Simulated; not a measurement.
## Preparing LiF (Fm-3m) as a host crystal

Aim: the runs on the perfect crystal LiF (Fm-3m) that a defect calculation needs first.

Method: plane-wave PAW DFT, LDA; relaxation of the host's cell and atoms, in the first sound run; inputs show where later runs differ.

The structure was built from a prototype and need not be the compound's stable phase.

## Step 1: The structure

Symmetry: Fm-3m, No. 225, cubic system. The conventional cell has a = 4.008 Å, b = 4.008 Å, c = 4.008 Å, α = 90.00°, β = 90.00°, γ = 90.00°. Nearest to Li lie 6 F at 2.00 Å. Nearest to F lie 6 Li at 2.00 Å. Farther neighbours and most contacts between anions are not listed.

## Step 2: Host cell relaxation

Cell and atoms are relaxed together, until forces and stress fall under their thresholds.

The input, cell/input.yaml:

```yaml
crystal:
  lattice:
    - [0.0, 2.0037962, 2.0037962]
    - [2.0037962, 0.0, 2.0037962]
    - [2.0037962, 2.0037962, 0.0]
  atoms:
    - { symbol: Li, position: [0.0, 0.0, 0.0] }
    - { symbol: F, position: [0.5, 0.5, 0.5] }
basis:
  ecutwfc: 420
  xc_grid: 2
hamiltonian:
  xc: lda
kpoints:
  mp_grid: { grid: [12, 12, 12] }
scf:
  occupations: { method: fixed }
  max_iter: 100
relax:
  f_tol: 0.005
  max_steps: 60
  cell: {}
output:
  forces: true
  stress: true
checkpoint:
  write: "../cell.run"
  compress: false
  write_wavefunctions: false
  write_every: 100000
```

Started as:

```sh
dft run input.yaml --threads 4 --pin off --max-ram 7536MiB --backend cpu --events-out ev --progress --plain --runs-dir out
```

Numbers of over 12 decimals in the logs are rounded to 6 here.

Output:

```text
[... repeated set-up lines and file paths are left out, and long positions are rounded to six places ...]
Engine: dft, aarch64-unknown-linux-gnu
Pseudopotentials: kind: paw
Pseudopotential: Li, paw, valence charge 3, recommended cutoff 420 eV (normal), Li.paw
Pseudopotential: F, paw, valence charge 7, recommended cutoff 420 eV (normal), F.paw
Functional definition: SPW92
  exchange = slater_x
  correlation = pw_c
Crystal: 2 atoms, lattice volume = 16.091 Å³
Basis set: ecut = 420 eV, 331 PW (Γ), exchange–correlation on 40×40×40 points (8 copies of the dense FFT grid, shifted against one another)
Bands: 9, of which v1, the nominal top of the filled ones, is band 5 counted from 1 (4 counted from 0)
Symmetry: 48 space group operations
Space group: Fm-3m (ITA 225), of the structure as read, at distance tolerance 2.5e-5 Å
k-points: 72 of 1728
Non-local potential: Li, projectors of the file, l = 0: 3, l = 1: 2, l = 2: 1
Non-local potential: F, projectors of the file, l = 0: 2, l = 1: 2, l = 2: 1
PAW form: soft (Blöchl's): semilocal exchange-correlation on the pseudo side does not see the compensation charge
PAW frozen core: F, regenerated for the run's functional, and the local potential with it (the file was generated under x = pbe(κ = 0.804, μ = 0.219515), c = pbe(β = 0.066725))
PAW one-centre angular grid: Li, 110 points (default); XC on 64 Gauss nodes
PAW one-centre angular grid: F, 110 points (default); XC on 64 Gauss nodes
Initial density: superposition of atomic densities (neutral atoms: chi_scale 0, normalization atom), corrected by the library's trained network
Initial wavefunctions: pseudopotential atomic-orbital guess
Functional: x = slater, c = lda
SCF iter   1: F=—  HF=-998.696701 eV  |F-HF|=—  |Δ(HF+E_count)|=         —  Δρ=2.12e-2  dr2=4.95e-2  ethr=1.77e-3  ⟨swp⟩=3.9  Hψ=3484  notcnv=0  defer=127
preconditioner: auto → none  [insulator: Δε(μ)=8.752 eV  Ē_g=22.163 eV  n_scr=0 (ndim 8)  ℏωp=26.2 eV  f_vac=0.000  ε∞_Penn≈2.4]
SCF iter   2: F=—  HF=-998.678581 eV  |F-HF|=—  |Δ(HF+E_count)|=   1.81e-2  Δρ=9.64e-3  dr2=5.86e-3  ethr=4.95e-4  ⟨swp⟩=3.0  Hψ=1660  notcnv=0  defer=138
SCF iter   3: F=—  HF=-998.675942 eV  |F-HF|=—  |Δ(HF+E_count)|=   2.64e-3  Δρ=2.05e-3  dr2=3.63e-4  ethr=5.86e-5  ⟨swp⟩=2.6  Hψ=1051  notcnv=0  defer=140
SCF iter   4: F=—  HF=-998.675577 eV  |F-HF|=—  |Δ(HF+E_count)|=   3.65e-4  Δρ=3.69e-4  dr2=7.49e-6  ethr=3.63e-6  ⟨swp⟩=2.0  Hψ=1086  notcnv=0  defer=132
SCF iter   5: F=—  HF=-998.675569 eV  |F-HF|=—  |Δ(HF+E_count)|=   7.80e-6  Δρ=4.94e-5  dr2=3.17e-7  ethr=7.49e-8  ⟨swp⟩=2.0  Hψ=730  notcnv=0  defer=2
SCF iter   6: F=-998.675569 eV  HF=-998.675569 eV  |F-HF|=2.71e-10  |Δ(HF+E_count)|=   1.33e-7  Δρ=1.87e-6  dr2=3.98e-10  ethr=1.00e-9  ⟨swp⟩=3.9  Hψ=1759  notcnv=0
SCF 1 converged in 6 iterations: F = -998.675569 eV  dr2 = 3.98e-10
  greatest PAW one-centre occupation: 1.000 electrons in one spin orbital (limit 2), on the Li atom at site 0 (counted from 0), in its partial waves of l = 0
relax step   1: F+E_penalty+E_count = -998.67556889 eV  Δ(F+E_penalty+E_count) = +0.000e0 eV  max|allowed force component| = 8.921e-29 eV/Å  Δτ_max = 0.0000 Å  P = -5.541 GPa  Ω = 16.091 Å³  (6 SCF iters, dr2 threshold 1.00e-7 eV, accepted)
[... the SCF cycles and remarks between the steps are left out from here to the last step ...]
relax step   2: F+E_penalty+E_count = -998.68840608 eV  Δ(F+E_penalty+E_count) = -1.284e-2 eV  max|allowed force component| = 1.004e-29 eV/Å  Δτ_max = 0.0000 Å  P = -3.813 GPa  Ω = 15.732 Å³  energy of the carried Pulay correction = +2.322e-3 eV  (4 SCF iters, dr2 threshold 2.00e-7 eV, accepted)
relax step   3: F+E_penalty+E_count = -998.70178441 eV  Δ(F+E_penalty+E_count) = -1.338e-2 eV  max|allowed force component| = 6.370e-29 eV/Å  Δτ_max = 0.0000 Å  P = +0.287 GPa  Ω = 14.994 Å³  energy of the carried Pulay correction = +7.263e-3 eV  (5 SCF iters, dr2 threshold 2.00e-7 eV, accepted)
relax step   4: F+E_penalty+E_count = -998.70148807 eV  Δ(F+E_penalty+E_count) = +2.963e-4 eV  max|allowed force component| = 6.906e-29 eV/Å  Δτ_max = 0.0000 Å  P = -0.012 GPa  Ω = 15.043 Å³  energy of the carried Pulay correction = +6.925e-3 eV  (3 SCF iters, dr2 threshold 2.00e-7 eV, accepted)
relax step   5: F+E_penalty+E_count = -998.69672429 eV  Δ(F+E_penalty+E_count) = +4.764e-3 eV  max|allowed force component| = 2.156e-29 eV/Å  Δτ_max = 0.0000 Å  P = -0.641 GPa  Ω = 15.043 Å³  stress off target by 6.41e-1 GPa  SCF on the basis re-selected at this cell (its energy is not comparable with the rows above)  (5 SCF iters)
relax step   6: F+E_penalty+E_count = -998.69763126 eV  Δ(F+E_penalty+E_count) = -9.070e-4 eV  max|allowed force component| = 4.306e-30 eV/Å  Δτ_max = 0.0000 Å  P = -0.004 GPa  Ω = 14.940 Å³  energy of the carried Pulay correction = +6.986e-4 eV  (4 SCF iters, dr2 threshold 2.00e-7 eV, accepted)
relax step   7: F+E_penalty+E_count = -998.69688623 eV  Δ(F+E_penalty+E_count) = +7.450e-4 eV  max|allowed force component| = 7.979e-30 eV/Å  Δτ_max = 0.0000 Å  P = -0.055 GPa  Ω = 14.940 Å³  stress off target by 5.53e-2 GPa  SCF on the basis re-selected at this cell (its energy is not comparable with the rows above)  (5 SCF iters)
relax step   8: F+E_penalty+E_count = -998.69694933 eV  Δ(F+E_penalty+E_count) = -6.310e-5 eV  max|allowed force component| = 5.982e-29 eV/Å  Δτ_max = 0.0000 Å  P = -0.002 GPa  Ω = 14.931 Å³  energy of the carried Pulay correction = +6.153e-5 eV  (3 SCF iters, dr2 threshold 7.63e-9 eV, accepted)
iter 1 solved again at ethr=1.58e-6 eV; its pass at ethr=3.10e-3 eV (dr2=1.58e-4 eV) is discarded
SCF iter   1: F=—  HF=-998.696942 eV  |F-HF|=—  |Δ(HF+E_count)|=         —  Δρ=7.14e-6  dr2=2.98e-9  ethr=1.58e-6  ⟨swp⟩=1.7  Hψ=4938  notcnv=0  defer=129
eigensolver tolerance schedule: the retry pair's looser diagonalisation over-reported the residual by 52929.71 of it (diagonalisation noise at an unbounded share of the residual, at the tolerance the schedule requests for it); [...]
SCF iter   2: F=—  HF=-998.696943 eV  |F-HF|=—  |Δ(HF+E_count)|=   9.20e-7  Δρ=2.81e-6  dr2=5.93e-10  ethr=2.98e-11  ⟨swp⟩=2.0  Hψ=1008  notcnv=0  defer=1
SCF iter   3: F=—  HF=-998.696943 eV  |F-HF|=—  |Δ(HF+E_count)|=  6.15e-11  Δρ=1.89e-6  dr2=2.64e-10  ethr=5.93e-12  ⟨swp⟩=2.4  Hψ=966  notcnv=0  defer=1
SCF iter   4: F=-998.696943 eV  HF=-998.696943 eV  |F-HF|=1.02e-12  |Δ(HF+E_count)|=  6.36e-11  Δρ=1.43e-7  dr2=9.43e-13  ethr=1.00e-12  ⟨swp⟩=3.0  Hψ=2547  notcnv=0
SCF 9 converged in 4 iterations: F = -998.696943 eV  dr2 = 9.43e-13
relax step   9: F+E_penalty+E_count = -998.69694327 eV  Δ(F+E_penalty+E_count) = +6.056e-6 eV  max|allowed force component| = 3.504e-29 eV/Å  Δτ_max = 0.0000 Å  P = -0.003 GPa  Ω = 14.931 Å³  stress off target by 3.50e-3 GPa  SCF on the basis re-selected at this cell (its energy is not comparable with the rows above)  (4 SCF iters)
basis re-selected at this cell: Δ(F+E_penalty+E_count) = +6.056e-6 eV, ΔP = -0.002 GPa vs the last step (what re-selecting the basis moved, of the pressure what is left beyond the Pulay correction that the steps carried, after the strain that the cell walked [...]
SCF converged after 4 iterations
Free energy (F): -998.696943 eV
Harris-Foulkes:  -998.696943 eV  (|F-HF|=1.02e-12)
Internal energy: -998.696943 eV  (E = F + TS)
E sigma→0 (E₀):  -998.696943 eV
Fermi energy:    1.350933 eV
--- Per-component energies (eV) ---
  E_band       = -112.086455
  E_kinetic    = 229.820117
  E_local      = -612.997298  (includes V_loc(G=0)·N_el)
  E_nonlocal   = 43.072437
  E_hartree    = 211.781829
  E_xc         = -89.968600
  E_vxc        = -116.592724  (∫ρ·V_xc dr)
  E_paw        = -206.413605  (= ΣΔE_a)
  E_vpaw       = -78.954725  (= ΣTr[D̂ρ^β])
  E_aug_tail   = 0.002072  (compensation charges beyond the density's cutoff)
  E_ewald      = -574.107147
  E_core_change = 0.113252  (= ΣΔE_core)
  E_smearing   = -0.000000  (= −TS)
  E_closure    = 0.000000  (closes the sum)
  Σ components = -998.696943   (vs F -998.696943, Δ=0.00e0)
--- Forces (eV/Å), atoms counted from 1 ---
  atom   1  Li     0.00000000    -0.00000000    -0.00000000
  atom   2  F     -0.00000000     0.00000000     0.00000000
  max |Σ_I F_I| component: 6.46e-29 eV/Å
--- Stress (GPa, compression-positive) ---
       -0.003496      -0.000000      -0.000000
       -0.000000      -0.003496      -0.000000
       -0.000000      -0.000000      -0.003496
  P = ⅓ Tr σ = -0.0035 GPa (-0.035 kbar)
--- Relaxed structure (6 steps of the walk, 6 accepted, 3 SCFs on fresh bases) ---
  F+E_penalty+E_count = -998.69694327 eV   max|allowed force component| = 3.504e-29 eV/Å   (the final SCF, on the basis selected at the relaxed cell)
  cell:  # Å, volume = 14.9313 Å³
    - [0, 1.954442, 1.954442]
    - [1.954442, 0, 1.954442]
    - [1.954442, 1.954442, 0]
  atoms:
    - { symbol: Li, position: [0, 0, 0] }
    - { symbol: F, position: [0.500000, 0.500000, 0.500000] }
```

Elapsed: 2.8 s, on 4 threads of Arm Neoverse V1, shared host; peak memory 0.24 GiB; 6.5 s of CPU time.

Relaxation path:

| step | energy less that of the first step (eV) | largest force component (eV/Å) | pressure (GPa) | volume (Å³) |
| --- | --- | --- | --- | --- |
| 1 | 0.0000 | 0.0000 | -5.54 | 16.09 |
| 2 | -0.0128 | 0.0000 | -3.81 | 15.73 |
| 3 | -0.0262 | 0.0000 | 0.29 | 14.99 |
| 4 | -0.0259 | 0.0000 | -0.01 | 15.04 |
| 5 | -0.0212 | 0.0000 | -0.64 | 15.04 |
| 6 | -0.0221 | 0.0000 | 0.00 | 14.94 |
| 7 | -0.0213 | 0.0000 | -0.06 | 14.94 |
| 8 | -0.0214 | 0.0000 | 0.00 | 14.93 |
| 9* | -0.0214 | 0.0000 | 0.00 | 14.93 |

Relaxation steps marked * repeat the geometry before them on a plane-wave basis chosen anew for their cell, so energy and pressure can jump there. The log counts 3 steps on a newly chosen plane-wave basis, not all of them marked here; energy and pressure can jump at such steps.

The run keeps the 48 symmetry operations that it works with, so distortions that break them were not tested.

| conventional cell, symmetrised | before | after | change |
| --- | --- | --- | --- |
| a (Å) | 4.008 | 3.909 | -2.5 % |
| b (Å) | 4.008 | 3.909 | -2.5 % |
| c (Å) | 4.008 | 3.909 | -2.5 % |
| volume (Å³/atom) | 8.05 | 7.47 | -7.2 % |

Final coordinates:

```
Li F
1.0
     0.00000    1.95444    1.95444
     1.95444    0.00000    1.95444
     1.95444    1.95444    0.00000
Li F
1 1
Direct
  0.00000 0.00000 0.00000
  0.50000 0.50000 0.50000
```

This step gave:

```
pressure : -0.003496 GPa
```

The relaxation ends with a pressure of 0.00 GPa.

## Step 3: Dielectric tensors of the host

The response to a uniform electric field gives the electronic dielectric tensor.

This step: plane-wave PAW DFPT, PBEsol; dielectric tensors, Born charges and zone-centre modes of the host.

The input, eps/input.yaml:

```yaml
crystal:
  lattice:
    - [0.0, 1.9544421189, 1.9544421189]
    - [1.9544421189, 0.0, 1.9544421189]
    - [1.9544421189, 1.9544421189, 0.0]
  atoms:
    - { symbol: Li, position: [0.0, 0.0, 0.0] }
    - { symbol: F, position: [0.5, 0.5, 0.5] }
basis:
  ecutwfc: 420
hamiltonian:
  xc: pbesol
kpoints:
  mp_grid: { grid: [10, 10, 10] }
scf:
  occupations: { method: fixed }
  max_iter: 100
phonons:
  method: dfpt
  dielectric: true
  rigid_motions: translations
```

Output:

```text
[...]
Crystal: 2 atoms, lattice volume = 14.931 Å³
Basis set: ecut = 420 eV, 283 PW (Γ), exchange–correlation on 40×40×40 points (8 copies of the dense FFT grid, shifted against one another)
Bands: 9, of which v1, the nominal top of the filled ones, is band 5 counted from 1 (4 counted from 0)
Symmetry: 48 space group operations
k-points: 102 of 1000 (irreducible under 8 space group operations, time reversal used)
[...]
SCF iter   1: F=—  HF=-1006.543430 eV  |F-HF|=—  |Δ(HF+E_count)|=         —  Δρ=1.55e-2  dr2=2.14e-2  ethr=1.77e-3  ⟨swp⟩=3.9  Hψ=5125  notcnv=0  defer=175
[...]
SCF iter   7: F=-1006.535147 eV  HF=-1006.535147 eV  |F-HF|=3.68e-11  |Δ(HF+E_count)|=  8.55e-10  Δρ=7.12e-7  dr2=5.40e-11  ethr=1.00e-12  ⟨swp⟩=4.2  Hψ=4656  notcnv=0
SCF 1 converged in 7 iterations: F = -1006.535147 eV  dr2 = 5.40e-11
[...]
NSCF: frozen V_eff on 2 k-points
DFPT response loops at Γ: preconditioner auto → none (the input reference at scf.mixing.eps_inf says where Resta's filter doesn't serve); β = 0.50; Broyden in place of MSR1
SCF converged after 7 iterations
Free energy (F): -1006.535147 eV
[...]
Internal energy: -1006.535147 eV  (E = F + TS)
E sigma→0 (E₀):  -1006.535147 eV
Fermi energy:    1.668573 eV
[...]
--- Band table (eV; the first three rows and the last of 102) ---
[...]
[... further k-points left out ...]
--- Phonons (Γ-DFPT): 2 representative perturbations + reference, on 102 of 1000 k-points (Σ response iterations 7) ---
  k mesh reduced under 8 symmetry operations, with k and −k counted as one. Each operation leaves every solved perturbation unchanged. A smaller set is not considered because the run solves the response to a homogeneous field
  ASR residual: 3.949e-4 → 0.000e0 eV/Å²; symmetrization residual: 8.017e-8 eV/Å²
  ASR residual per site (eV/Å²): 2.98e-5 3.95e-4
  Γ frequencies (cm⁻¹): 0.00 0.00 0.00 363.03 363.03 363.03
  ε∞ (high-frequency dielectric tensor):
        2.111443    -0.000000    -0.000000
        0.000000     2.111443    -0.000000
        0.000000     0.000000     2.111443
  ε⁰ (static dielectric tensor: ions relaxed, cell fixed):
        7.434505     0.000000    -0.000000
        0.000000     7.434505     0.000000
       -0.000000     0.000000     7.434505
  ε⁰ − ε∞ (ionic part):
        5.323063     0.000000    -0.000000
        0.000000     5.323063     0.000000
       -0.000000     0.000000     5.323063
  softest optical mode at Γ: 363.03 cm⁻¹; the repairs (sum rule, projections) moved no ω² at Γ by more than (2.38 cm⁻¹)²
  Born effective charges Z* (e; rows j = field, columns β = displacement):
    site 0:
         1.04022    0.00000   -0.00000
        -0.00000    1.04022    0.00000
         0.00000   -0.00000    1.04022
    site 1:
        -1.04022   -0.00000    0.00000
         0.00000   -1.04022   -0.00000
         0.00000    0.00000   -1.04022
  Z* charge neutrality: 6.894e-6 e pre-enforcement
  k-mesh period / interband length: 27.6 Å / 0.78 Å = 35.46 at k = (0.0000, 0.0000, -0.5000), direct gap 11.319 eV — 14 or more, which is no proof of convergence
  optical modes at Γ without the LO–TO term, one row a degenerate level:
      ω (cm⁻¹)  modes    IR ((D/Å)²/amu)
        363.03      3            14.7334
  optical modes at Γ + LO–TO along q̂ = [1.0000, 0.0000, 0.0000]:
      ω (cm⁻¹)  modes    IR ((D/Å)²/amu)
        363.03      2             9.8223
        681.20      1             4.9111
  optical modes at Γ + LO–TO along q̂ = [0.0000, 1.0000, 0.0000]:
      ω (cm⁻¹)  modes    IR ((D/Å)²/amu)
        363.03      2             9.8223
        681.20      1             4.9111
  optical modes at Γ + LO–TO along q̂ = [0.0000, 0.0000, 1.0000]:
      ω (cm⁻¹)  modes    IR ((D/Å)²/amu)
        363.03      2             9.8223
        681.20      1             4.9111
```

Run time: 3.1 s. Hardware: 4 threads; peak memory 0.28 GiB.

Electronic dielectric tensor:

```
2.11 0.00 0.00
0.00 2.11 0.00
0.00 0.00 2.11
```

Static dielectric tensor:

```
7.43 0.00 0.00
0.00 7.43 0.00
0.00 0.00 7.43
```

The electronic dielectric tensor is isotropic, 2.11. The static dielectric tensor is isotropic, 7.43.

(Continued in part 2 of 2.)

[Logs are printed without paths, hosts, clocks, repeated set-up lines and the standing remarks that a program may print on its own settings, such as how far it seeks lower states.]

[Hosts, paths, dates, database ids (printed as entryN), source tags and the programs' standing remarks are cut or masked in the printed files.]

[Runs of the host that timed out are not shown.]

[For some hosts the program warned that the k-mesh of the response run may be too coarse for force constants and the static dielectric constant; such warnings are not always shown.]
